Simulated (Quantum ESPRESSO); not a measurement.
Entries from a set of simulations; values are calculated unless marked as measured.

```
! title: E(M) of BaVO3
! method: PBE; plane waves with GBRV 1.5 PBE potentials, no spin-orbit coupling (and 1 further level or step)
! program: Quantum ESPRESSO 7.5
! settings of one run: GBRV 1.5 PBE, cutoff 544.23 eV, 6×6×6 k-mesh, 31 bands, fermi-dirac occupations, smearing width 0.05 eV, collinear spin, SCF threshold 1.00e-8, starting moments 0 2 0 0 0 μB
! cost: 11 runs, 2.4 min in all on 2 MPI ranks of AMD EPYC 9R45, shared host (the runs of this entry)
! notes: The run is spin-polarised, with a total moment of 0.50 μB a cell (absolute 0.58). The cell holds one seeded atom, so opposed orders, which may lie lower, cannot form in it. No Hubbard term acts here. In such compounds local and semilocal functionals without one often delocalise the d electrons, and can shrink or lose moments and miss the size, sign and order of the couplings. The smearing term is large for its width, so states at the Fermi level are partly filled: at this level the cell is a metal or has a gap of a few widths at most.
! moment of the free run: 0.50 μB a cell
! energy at zero total moment: 8.49 meV a cell over the lowest
! ΔE/ΔM² from the lowest point to 0.69 and to 0.28 μB: 161 and 117 meV/μB²
CELL_PARAMETERS angstrom
3.98249 0.00000 0.00000
0.00000 3.98249 0.00000
0.00000 0.00000 3.98249
ATOMIC_POSITIONS crystal
Ba 0.00000 0.00000 0.00000
V 0.50000 0.50000 0.50000
O 0.50000 0.00000 0.50000
O 0.00000 0.50000 0.50000
O 0.50000 0.50000 0.00000
```

[Logs and program files are shortened in this print: banners, set-up blocks, solver, clock and traceback lines can be left out without a mark of their own.]

[Logs are printed without paths, hosts, clocks, repeated set-up lines and the standing remarks that a program may print on its own settings, such as how far it seeks lower states.]

[Hosts, paths, dates, database ids (printed as entryN), source tags and the programs' standing remarks are cut or masked in the printed files.]

[Where a cell is said to come from a database of computed structures, the database is the Materials Project.]
